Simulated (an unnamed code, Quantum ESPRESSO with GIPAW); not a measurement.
# BaF2: telling polymorphs apart by 19F NMR

All values are calculated: GIPAW with PBE, plane-wave PAW files from pslibrary 1.0.0 recipes, without spin-orbit coupling (Quantum ESPRESSO with GIPAW, a patched development version). To turn shieldings into shifts, lines fitted to measured solids are used. 19F: δ = (115.5 − σ) / 1.179, zero at CFCl3, fitted to 7 measured values, from BaF2, CdF2, KF, LiF, MgF2, NaF and ZnF2, with a scatter of 6.5 ppm r.m.s. (CaF2 fall off this line, as semilocal functionals put their cations' empty d or f shells too low, and are left out), on σ without the shape term. Kinds of site that fitted badly were split off after the misses were seen, so the scatter is that of the points kept. Spans are on the shift scale, from tensors without the shape term.

Some cells are computed entries of the Materials Project and may be hypothetical forms.

2 structures of BaF2 from crystal databases, some of which may be hypothetical or stable only far from ambient conditions:

| form | space group | atoms in the primitive cell | its edges (Å) | geometry | F sites |
| --- | --- | --- | --- | --- | --- |
| A | Fm-3m (Frankdicksonite) | 3 | 4.38, 4.38, 4.38 | as given | bound to Ba4 (2 atoms) |
| B | P6_3/mmc | 6 | 4.46, 4.46, 6.22 | as given | bound to Ba5 (2 atoms); bound to Ba6 (2 atoms) |

One of them gives these 19F lines:

```csv
δ_iso (ppm),relative area,span (ppm)
10.5,1,35.2
-90.8,1,13.2
```

Simulated spectrum: 19F MAS at 100 kHz, 16.4 T (657.3 MHz), lines broadened by 2 ppm; rigid lattice, with dipolar and J couplings left out. Lines over 1.5 % of the strongest (ppm: area): 10.5: 1.00, -90.8: 1.00.

**Question.** Which form is it?

Form B (P6_3/mmc). The calculated lines of all forms:

```
form  δ_iso (ppm)  relative area  span (ppm)
   A        -19.4              1         0.0
   B         10.5              1        35.2
   B        -90.8              1        13.2
```

What tells it apart: from A, the number of sites (2 against 1).

Wall times in the study that this comes from, which may hold more runs than are used here (PBE, BaF2), on shared hosts:

| program | run | atoms | k-mesh | cutoff | hardware | wall time |
| --- | --- | --- | --- | --- | --- | --- |
| unnamed code | SCF and fields at the nuclei | 6 | 5×5×3 | 420 eV | 2 threads of Arm Neoverse V1 | 2.2 s |
| unnamed code | SCF and fields at the nuclei | 3 | 5×5×5 | 420 eV | 4 threads of Arm Neoverse V1 | 1.6 s |

Each time is that of one step. Some steps read the files of earlier runs, which need not all be listed here.

[Logs are printed without paths, hosts, clocks, repeated set-up lines and the standing remarks that a program may print on its own settings, such as how far it seeks lower states.]

[Hosts, paths, dates, database ids (printed as entryN), source tags and the programs' standing remarks are cut or masked in the printed files.]

[This study's Quantum ESPRESSO runs used a patched development version (8.0dev).]
